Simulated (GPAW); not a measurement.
```json
{"subject": "Optical response of BeS", "lattice_ang": [[0.0, 2.425, 2.425], [2.425, 0.0, 2.425], [2.425, 2.425, 0.0]], "atoms": [["S", 0.75, 0.75, 0.75], ["Be", 0.0, 0.0, 0.0]], "method": "DFT, PBE, plane-wave PAW (GPAW data sets), scalar-relativistic, RPA, optical limit (and 1 further level or step)", "program": "GPAW 26.7.0", "settings_of_one_run": "response mesh 12×12×12, line width 0.15 eV, local field cutoff 50 eV, cutoff 500 eV, RPA kernel", "cost": "2 runs, 72 s in all on 1 thread of Intel Xeon at 2.50GHz (Skylake/Cascade Lake), shared host (the runs of this entry)", "notes": "The database entry behind the starting cell differs from later determinations by our own check (0.1 to 0.3 % short, probably kX units). Excitons and phonon-assisted transitions are missing; PBE gaps are as a rule too small, which pulls the onset down and ε∞ up. Distinct maxima of Im ε, read by a parabola through the highest points, lie at 6.91 eV (15), 7.60 eV (12), 9.65 eV (5.9) and 11.53 eV (2.7).", "results": {"electronic_dielectric_constant_eps_infinity_mean_over_x_y_and_z_by_symmetry_where_fewer_were_run_rpa": "4.95", "main_peak_of_im_epsilon_first_axis": "6.91 eV"}}
```

[Machine, clock and banner lines and Python warnings are left out of the logs.]

[Logs are printed without paths, hosts, clocks, repeated set-up lines and the standing remarks that a program may print on its own settings, such as how far it seeks lower states.]

[Hosts, paths, dates, database ids (printed as entryN), source tags and the programs' standing remarks are cut or masked in the printed files.]
